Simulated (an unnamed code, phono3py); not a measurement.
# CaO (Lime, Fm-3m): thermal conductivity with phono3py, part 4 of 5

The second- and third-order constants of CaO (Lime) come from an earlier supercell run; what does phono3py make of them?

Experimental results on record:
- thermal conductivity 27 W/m/K near room temperature (given in “Combining the AFLOW GIBBS and Elastic Libraries to efficiently and robustly screen thermo-mechanical properties of solids”, 2017, arXiv:1611.05714)
- thermal conductivity 27 W/m/K near room temperature (given in “Predicting the lattice thermal conductivity of solids by solving the Boltzmann transport equation: AFLOW - AAPL an automated, accurate and efficient framework”, 2017, arXiv:1611.05481)

phono3py 4.10.0; DFT LDA, scalar-relativistic, plane waves, PAW; phono3py on the unnamed code's force constants.

So far, κ at 300 K (W/m/K): step 2 (relaxation-time solution) 36.8; step 13 (boundary mean free path 0.03 micrometre) 15.2; step 14 (q-mesh of the transport sums 13×13×13, solver LBTE) 37.1; step 15 (solver RTA with coherences (SMM19)) 37.0; step 16 (delta function Gaussian, sigma 0.05 THz) 37.2.

## Step 17: Gaussian smearing, third order supercell 3×3×3, supercell 6×6×6 (run 2)

A Gaussian replaces the tetrahedron method for energy conservation; its width must match the mesh.

phono3py.yaml

```yaml
phono3py:
  version: "4.10.0"
  frequency_unit_conversion_factor: 15.633302
  symmetry_tolerance: 1.00000e-05

physical_unit:
  atomic_mass: "AMU"
  length: "angstrom"

space_group:
  type: "Fm-3m"
  number: 225
  Hall_symbol: "-F 4 2 3"

primitive_matrix:
- [  1.000000000000000,  0.000000000000000,  0.000000000000000 ]
- [  0.000000000000000,  1.000000000000000,  0.000000000000000 ]
- [  0.000000000000000,  0.000000000000000,  1.000000000000000 ]

supercell_matrix:
- [   3,   0,   0 ]
- [   0,   3,   0 ]
- [   0,   0,   3 ]

# [primitive_cell block left out]
unit_cell:
  lattice:
  - [     0.000000000000000,     2.353950934400000,     2.353950934400000 ] # a
  - [     2.353950934400000,     0.000000000000000,     2.353950934400000 ] # b
  - [     2.353950934400000,     2.353950934400000,     0.000000000000000 ] # c
  points:
  - symbol: Ca # 1
    coordinates: [  0.000000000000000,  0.000000000000000,  0.000000000000000 ]
    mass: 40.078000
    reduced_to: 1
  - symbol: O # 2
    coordinates: [  0.500000000000000,  0.500000000000000,  0.500000000000000 ]
    mass: 15.999000
    reduced_to: 2

# [supercell block left out]
phonon_supercell_matrix:
- [   6,   0,   0 ]
- [   0,   6,   0 ]
- [   0,   0,   6 ]

# [phonon_primitive_cell block left out]
# [phonon_supercell block left out]
nac:
  born_effective_charge:
  - # 1 (Ca)
    - [  2.375074346183468,  0.000000000000000,  0.000000000000000 ]
    - [  0.000000000000000,  2.375074346183468,  0.000000000000000 ]
    - [  0.000000000000000,  0.000000000000000,  2.375074346183468 ]
  - # 2 (O)
    - [ -2.375074346183468,  0.000000000000000,  0.000000000000000 ]
    - [  0.000000000000000, -2.375074346183468,  0.000000000000000 ]
    - [  0.000000000000000,  0.000000000000000, -2.375074346183468 ]
  dielectric_constant:
    - [  3.870107871076391,  0.000000000000000,  0.000000000000000 ]
    - [  0.000000000000000,  3.870107871076392,  0.000000000000000 ]
    - [  0.000000000000000,  0.000000000000000,  3.870107871076392 ]
  unit_conversion_factor: 14.399645
```

The run is started by

```sh
$ phono3py phono3py.yaml --mesh 23 23 23 --br --isotope --sigma 1 --ts 100 300 600
```

Output:

```text
[banner, memory and clock lines left out]
Rust backend (phonors) using rayon (4 threads).
Running in phono3py.load mode.
Spglib version 2.8.0
----------------------------- General settings -----------------------------
Run mode: conductivity-RTA
HDF5 data compression filter: gzip
Crystal structure was read from "phono3py.yaml".
Supercell (dim): [3 3 3]
Phonon supercell (dim-fc2): [6 6 6]
Primitive matrix:
  [1. 0. 0.]
  [0. 1. 0.]
  [0. 0. 1.]
Spacegroup: Fm-3m (225)
Use -v option to watch primitive cell, unit cell, and supercell structures.
[...]
10.662   (   1.521  -17.180   -0.000)   17.248
  11.257   ( -18.897    4.655   -0.000)   19.462
=================== End of collection of collisions ===================
----------- Thermal conductivity (W/m-k) for sigma=1.0 -----------
#  T(K)        xx         yy         zz         yz         xz         xy
  100.0     121.504    121.504    121.504      0.000     -0.000     -0.000
  300.0      31.839     31.839     31.839      0.000      0.000     -0.000
  600.0      15.892     15.892     15.892      0.000      0.000     -0.000

Thermal conductivity related properties and sigma 1.0
were written into "kappa-m232323-s1.hdf5".
Summary of calculation was written in "phono3py.yaml".
```

The job ended after 2.1 min (4 threads of Arm Neoverse V1, shared host; peak memory 0.35 GiB).

This step gave:

```
κ at 300 K            : 31.84 W/m/K
κ xx, yy, zz at 300 K : 31.84, 31.84, 31.84 W/m/K
```

W/m/K. Kappa, by row:

| T (K) | xx | yy | zz | yz | xz | xy |
| --- | --- | --- | --- | --- | --- | --- |
| 100 | 121.5 | 121.5 | 121.5 | 0 | 0 | 0 |
| 300 | 31.84 | 31.84 | 31.84 | 0 | 0 | 0 |
| 600 | 15.89 | 15.89 | 15.89 | 0 | 0 | 0 |

With a width of 1 THz κ at 300 K is 31.8 W/(m K), -13.5 % from the tetrahedron value; a width this large blurs energy conservation.

For the κ at 300 K, step 16 gave 37.2 W/m/K; this run, with sigma 1 THz, gives 31.8 W/m/K (-14 %).

## Step 18: Two-phonon phase space, third order supercell 3×3×3, supercell 6×6×6

The two-phonon density of states counts the channels open to a mode, without matrix elements.

phono3py.yaml is that of step 17.

The run is started by

```sh
$ phono3py phono3py.yaml --mesh 27 27 27 --jdos --gp 0 --num-freq-points 80
```

Output:

```text
[banner, memory and clock lines left out]
Rust backend (phonors) using rayon (4 threads).
Running in phono3py.load mode.
Spglib version 2.8.0
----------------------------- General settings -----------------------------
Run mode: jdos
HDF5 data compression filter: gzip
Crystal structure was read from "phono3py.yaml".
Supercell (dim): [3 3 3]
Phonon supercell (dim-fc2): [6 6 6]
Primitive matrix:
  [1. 0. 0.]
  [0. 1. 0.]
  [0. 0. 1.]
Spacegroup: Fm-3m (225)
Use -v option to watch primitive cell, unit cell, and supercell structures.
NAC parameters were read from "phono3py.yaml".
fc3 was read from "fc3.hdf5".
fc2 was read from "fc2.hdf5".
----------------------------- Force constants ------------------------------
Max drift of fc3: -0.00000000 (xyx) -0.00000000 (xyx) -0.00000000 (xxy)
Max drift of fc2: -0.00000000 (zz) -0.00000000 (zz)
--------------------------- Calculation settings ---------------------------
Non-analytical term correction (NAC): True
NAC unit conversion factor:  14.39964
BZ integration: Tetrahedron-method
Cutoff frequency: 0.01
Number of frequency sampling points: 80
Mesh sampling: [ 27 27 27 ]
Generating grid system ... [ 27 27 27 ]
  PRB 50, 13035(R) (1994), PRB 55, 10355 (1997)
  G-cutoff distance: 1.40, Number of G-points: 307, Lambda: 0.29
--------------------------------- Joint DOS ---------------------------------
Running harmonic phonon calculations...
======================= Grid point 0 (1/1) =======================
q-point: ( 0.00  0.00  0.00)
Number of triplets: 560
Frequency
  -0.000
  -0.000
   0.000
   8.697
   8.697
   8.697
Tetrahedron method is used.
Calculations at 80 frequency points are divided into 8 batches.
1/8: [ 1  2  3  4  5  6  7  8  9 10]
2/8: [11 12 13 14 15 16 17 18 19 20]
3/8: [21 22 23 24 25 26 27 28 29 30]
4/8: [31 32 33 34 35 36 37 38 39 40]
5/8: [41 42 43 44 45 46 47 48 49 50]
6/8: [51 52 53 54 55 56 57 58 59 60]
7/8: [61 62 63 64 65 66 67 68 69 70]
8/8: [71 72 73 74 75 76 77 78 79 80]
JDOS is written into "jdos-m272727-g0.dat".
```

Wall time 4.1 s (4 threads); peak memory 0.35 GiB; 5.4 s of CPU time.

The joint density of states at Gamma has structure finer than the step of the table below, so its rows give means over 2 THz, whole bins alone (the curve runs from 0 to 34.3 THz). Peaks (THz: height): absorption class 0.4: 6.11, 3.0: 6.56; decay class 15.6: 4.80, 19.5: 5.38, 23.4: 1.72.

Table of joint density of states at Gamma by frequency; means over each step:

| frequency (THz) | absorption class (1/THz) | decay class (1/THz) |
| --- | --- | --- |
| 2 | 3.50 | 0.00832 |
| 4 | 5.22 | 0.0359 |
| 6 | 1.70 | 0.0904 |
| 8 | 0.827 | 0.195 |
| 10 | 0.409 | 0.471 |
| 12 | 0.204 | 1.21 |
| 14 | 0.0815 | 1.84 |
| 16 | 0.0140 | 3.52 |
| 18 | 0 | 2.85 |
| 20 | 0 | 4.17 |
| 22 | 0 | 1.28 |
| 24 | 0 | 1.54 |
| 26 | 0 | 0.474 |
| 28 | 0 | 0.118 |
| 30 | 0 | 0.0932 |
| 32 | 0 | 0.0585 |

## Step 19: Without the dipole term, third order supercell 3×3×3, supercell 6×6×6

Dropping the dipole term tests how much its part of the interpolation matters for κ.

phono3py.yaml is that of step 18.

The run is started by

```sh
$ phono3py phono3py.yaml --mesh 23 23 23 --br --isotope --nonac --ts 100 300 600
```

Output:

```text
Rust backend (phonors) using rayon (4 threads).
Running in phono3py.load mode.
Spglib version 2.8.0
----------------------------- General settings -----------------------------
Run mode: conductivity-RTA
HDF5 data compression filter: gzip
Crystal structure was read from "phono3py.yaml".
Supercell (dim): [3 3 3]
Phonon supercell (dim-fc2): [6 6 6]
Primitive matrix:
  [1. 0. 0.]
  [0. 1. 0.]
  [0. 0. 1.]
Spacegroup: Fm-3m (225)
Use -v option to watch primitive cell, unit cell, and supercell structures.
fc3 was read from "fc3.hdf5".
fc2 was read from "fc2.hdf5".
----------------------------- Force constants ------------------------------
Max drift of fc3: -0.00000000 (xyx) -0.00000000 (xyx) -0.00000000 (xxy)
Max drift of fc2: -0.00000000 (zz) -0.00000000 (zz)
--------------------------- Calculation settings ---------------------------
BZ integration: Tetrahedron-method
Temperature:  100.0  300.0  600.0
Cutoff frequency: 0.01
Mesh sampling: [ 23 23 23 ]
Generating grid system ... [ 23 23 23 ]
fc3-r2q-transformation over three atoms: True
--------------------------- Phonon calculations ----------------------------
Running harmonic phonon calculations...
-------------------- Lattice thermal conductivity (RTA) --------------------
Running heat capacity calculations...
Running velocity calculations...
Running isotope scattering calculations with tetrahedron method...
======================= Grid point 0 (1/364) =======================
q-point: ( 0.00  0.00  0.00)
Boundary mean free path (millimeter): 1000.000
Mass variance parameters: 2.98e-04 3.36e-05
Number of triplets: 364
Frequency     group velocity (x, y, z)     |gv|
  -0.000   (   0.000    0.000    0.000)    0.000
  -0.000   (   0.000    0.000    0.000)    0.000
  -0.000   (   0.000    0.000    0.000)    0.000
   8.697   (   0.000    0.000    0.000)    0.000
   8.697   (   0.000    0.000    0.000)    0.000
   8.697   (   0.000    0.000    0.000)    0.000
======================= Grid point 1 (2/364) =======================
q-point: ( 0.04  0.00  0.00)
Boundary mean free path (millimeter): 1000.000
Mass variance parameters: 2.98e-04 3.36e-05
Number of triplets: 1156
Frequency     group velocity (x, y, z)     |gv|
   0.823   ( -29.344   29.344   29.344)   50.825
   0.823   ( -29.344   29.344   29.344)   50.825
   1.301   ( -46.806   46.806   46.806)   81.070
   8.737   (  -2.687    2.687    2.687)    4.654
   8.737   (  -2.687    2.687    2.687)    4.654
  10.028   ( -85.901   85.901   85.901)  148.785
[361 grid points left out]
======================= Grid point 2943 (364/364) =======================
q-point: (-0.26  0.48  0.22)
Boundary mean free path (millimeter): 1000.000
Mass variance parameters: 2.98e-04 3.36e-05
Number of triplets: 3180
Frequency     group velocity (x, y, z)     |gv|
   7.460   (  18.209    5.260    0.000)   18.954
   8.224   ( -19.347   21.081    0.000)   28.613
   8.323   (   2.605  -22.359   -0.000)   22.510
  10.430   (   8.455   16.064    0.000)   18.153
  10.626   (   1.958  -17.908   -0.000)   18.015
  11.290   ( -13.992    5.032   -0.000)   14.870
=================== End of collection of collisions ===================
----------- Thermal conductivity (W/m-k) with tetrahedron method -----------
#  T(K)        xx         yy         zz         yz         xz         xy
  100.0     148.833    148.833    148.833      0.000      0.000     -0.000
  300.0      36.818     36.818     36.818      0.000      0.000     -0.000
  600.0      18.462     18.462     18.462      0.000      0.000     -0.000

Thermal conductivity related properties were written into
"kappa-m232323.hdf5".
Summary of calculation was written in "phono3py.yaml".
```

The job ended after 2.4 min (4 threads; peak memory 0.35 GiB; 9.2 min of CPU time).

This step gave:

```yaml
kappa_at_300_k: 36.82 W/m/K
kappa_xx_yy_zz_at_300_k: 36.82, 36.82, 36.82 W/m/K
```

W/m/K. Kappa, by row:

| T (K) | xx | yy | zz | yz | xz | xy |
| --- | --- | --- | --- | --- | --- | --- |
| 100 | 148.8 | 148.8 | 148.8 | 0 | 0 | 0 |
| 300 | 36.82 | 36.82 | 36.82 | 0 | 0 | 0 |
| 600 | 18.46 | 18.46 | 18.46 | 0 | 0 | 0 |

κ at 300 K goes from 36.8 to 36.8 W/(m K). Only the interpolation between the solved wavevectors changes, and the fewer these are, the more it matters.

## Step 20: A changed mass, third order supercell 3×3×3, supercell 6×6×6

Changing one mass at fixed force constants separates the effect of mass from that of bonding.

phono3py.yaml is that of step 19.

The run is started by

```sh
$ phono3py phono3py.yaml --mesh 23 23 23 --br --mass 50.098 15.999 --ts 100 300 600
```

Output:

```text
[banner, memory and clock lines left out]
Rust backend (phonors) using rayon (4 threads).
Running in phono3py.load mode.
Spglib version 2.8.0
----------------------------- General settings -----------------------------
Run mode: conductivity-RTA
HDF5 data compression filter: gzip
Crystal structure was read from "phono3py.yaml".
Supercell (dim): [3 3 3]
Phonon supercell (dim-fc2): [6 6 6]
Primitive matrix:
  [1. 0. 0.]
  [0. 1. 0.]
  [0. 0. 1.]
Spacegroup: Fm-3m (225)
Use -v option to watch primitive cell, unit cell, and supercell structures.
NAC parameters were read from "phono3py.yaml".
fc3 was read from "fc3.hdf5".
fc2 was read from "fc2.hdf5".
----------------------------- Force constants ------------------------------
Max drift of fc3: -0.00000000 (xyx) -0.00000000 (xyx) -0.00000000 (xxy)
Max drift of fc2: -0.00000000 (zz) -0.00000000 (zz)
--------------------------- Calculation settings ---------------------------
Non-analytical term correction (NAC): True
NAC unit conversion factor:  14.39964
BZ integration: Tetrahedron-method
Temperature:  100.0  300.0  600.0
Cutoff frequency: 0.01
Mesh sampling: [ 23 23 23 ]
Generating grid system ... [ 23 23 23 ]
fc3-r2q-transformation over three atoms: True
--------------------------- Phonon calculations ----------------------------
  PRB 50, 13035(R) (1994), PRB 55, 10355 (1997)
  G-cutoff distance: 1.40, Number of G-points: 307, Lambda: 0.29
Running harmonic phonon calculations...
-------------------- Lattice thermal conductivity (RTA) --------------------
Running heat capacity calculations...
Running velocity calculations...
======================= Grid point 0 (1/364) =======================
q-point: ( 0.00  0.00  0.00)
Boundary mean free path (millimeter): 1000.000
Number of triplets: 364
Frequency     group velocity (x, y, z)     |gv|
  -0.000   (   0.000    0.000    0.000)    0.000
  -0.000   (   0.000    0.000    0.000)    0.000
   0.000   (   0.000    0.000    0.000)    0.000
   8.445   (   0.000    0.000    0.000)    0.000
   8.445   (   0.000    0.000    0.000)    0.000
   8.445   (   0.000    0.000    0.000)    0.000
======================= Grid point 1 (2/364) =======================
q-point: ( 0.04  0.00  0.00)
Boundary mean free path (millimeter): 1000.000
Number of triplets: 1156
Frequency     group velocity (x, y, z)     |gv|
   0.743   ( -26.603   26.603   26.603)   46.078
   0.743   ( -26.603   26.603   26.603)   46.078
   1.203   ( -43.232   43.232   43.232)   74.879
   8.469   (  -1.720    1.720    1.720)    2.980
   8.469   (  -1.720    1.720    1.720)    2.980
  16.562   (   1.701   -1.701   -1.701)    2.947
[361 grid points left out]
======================= Grid point 2943 (364/364) =======================
q-point: (-0.26  0.48  0.22)
Boundary mean free path (millimeter): 1000.000
Number of triplets: 3180
Frequency     group velocity (x, y, z)     |gv|
   6.642   (  16.095    4.087    0.000)   16.606
   7.391   ( -16.645   17.391    0.000)   24.072
   7.470   (   2.080  -18.366   -0.000)   18.483
  10.432   (  13.361   16.252    0.000)   21.039
  10.661   (   1.564  -17.576   -0.000)   17.646
  11.257   ( -18.943    4.836   -0.000)   19.550
=================== End of collection of collisions ===================
----------- Thermal conductivity (W/m-k) with tetrahedron method -----------
#  T(K)        xx         yy         zz         yz         xz         xy
  100.0     142.825    142.825    142.825      0.000     -0.000     -0.000
  300.0      29.483     29.483     29.483      0.000     -0.000     -0.000
  600.0      14.099     14.099     14.099      0.000     -0.000     -0.000

Thermal conductivity related properties were written into
"kappa-m232323.hdf5".
Summary of calculation was written in "phono3py.yaml".
```

The job ended after 2.2 min (4 threads; peak memory 0.35 GiB).

Numbers from this step:

* κ at 300 K: 29.48 W/m/K
* κ xx, yy, zz at 300 K: 29.48, 29.48, 29.48 W/m/K

W/m/K. Kappa, by row:

| T (K) | xx | yy | zz | yz | xz | xy |
| --- | --- | --- | --- | --- | --- | --- |
| 100 | 142.8 | 142.8 | 142.8 | 0 | 0 | 0 |
| 300 | 29.48 | 29.48 | 29.48 | 0 | 0 | 0 |
| 600 | 14.1 | 14.1 | 14.1 | 0 | 0 | 0 |

Without isotope scattering in either run, κ at 300 K goes from 39.3 to 29.5 W/(m K).

(Part 4 of 5 ends here.)

[Logs are printed without paths, hosts, clocks, repeated set-up lines and the standing remarks that a program may print on its own settings, such as how far it seeks lower states.]

[Hosts, paths, dates, database ids (printed as entryN), source tags and the programs' standing remarks are cut or masked in the printed files.]

[A step with changed settings may run another functional than the one named; its input shows which.]
